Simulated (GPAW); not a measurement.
An input for GPAW 26.7.0 (CdS (Greenockite)):

```python
import json
import numpy as np
from gpaw.mpi import world
from gpaw.response.g0w0 import G0W0

gw = G0W0('full.gpw',
    filename='gw',
    kpts=[0],
    bands=(16, 20),
    ecut=100,
    nbands=228,
    integrate_gamma='WS',
    ppa=True)
gw.calculate()
res = {mode: {k: v for k, v in r.items() if k != 'sigma_eskwn'}
       for mode, r in gw.all_results.items()}

if world.rank == 0:
    with open('result.json', 'w') as f:
        json.dump(res, f, default=lambda x: x.tolist())
```

The database entry behind the starting cell differs from later determinations by our own check (about 0.35 % long), so it need not match the best structure at ambient conditions.

```sh
mpirun -n 4 gpaw python run.py
```

The stored states that it reads are on a 3×3×4 mesh. It takes space group P6_3mc (No. 186, hexagonal). The conventional cell has a = 4.150 Å, b = 4.150 Å, c = 6.737 Å, α = 90.00°, β = 90.00°, γ = 120.00°. Nearest to Cd lie 4 S at 2.53 to 2.54 Å. Nearest to S lie 4 Cd at 2.53 to 2.54 Å. Farther neighbours and most contacts between anions are not listed.

Q: Estimate wall time and host memory on 4 MPI ranks of AMD EPYC 7R13 (Zen 3), shared host.

It took 80 s; on shared hardware allow 40 s to 2.7 min. Peak host memory was 1.4 GiB.

The screening grows as filled bands × empty bands × pairs of k points, times the square of the screening basis for the matrix.

[Paths, hosts, dates, memory and timing lines, banners, echoed tables and standing remarks are left out of the program output.]

[Logs are printed without paths, hosts, clocks, repeated set-up lines and the standing remarks that a program may print on its own settings, such as how far it seeks lower states.]

[Runs of the session that timed out or met a known fault of the program may be left out.]

[Hosts, paths, dates, database ids (printed as entryN), source tags and the programs' standing remarks are cut or masked in the printed files.]
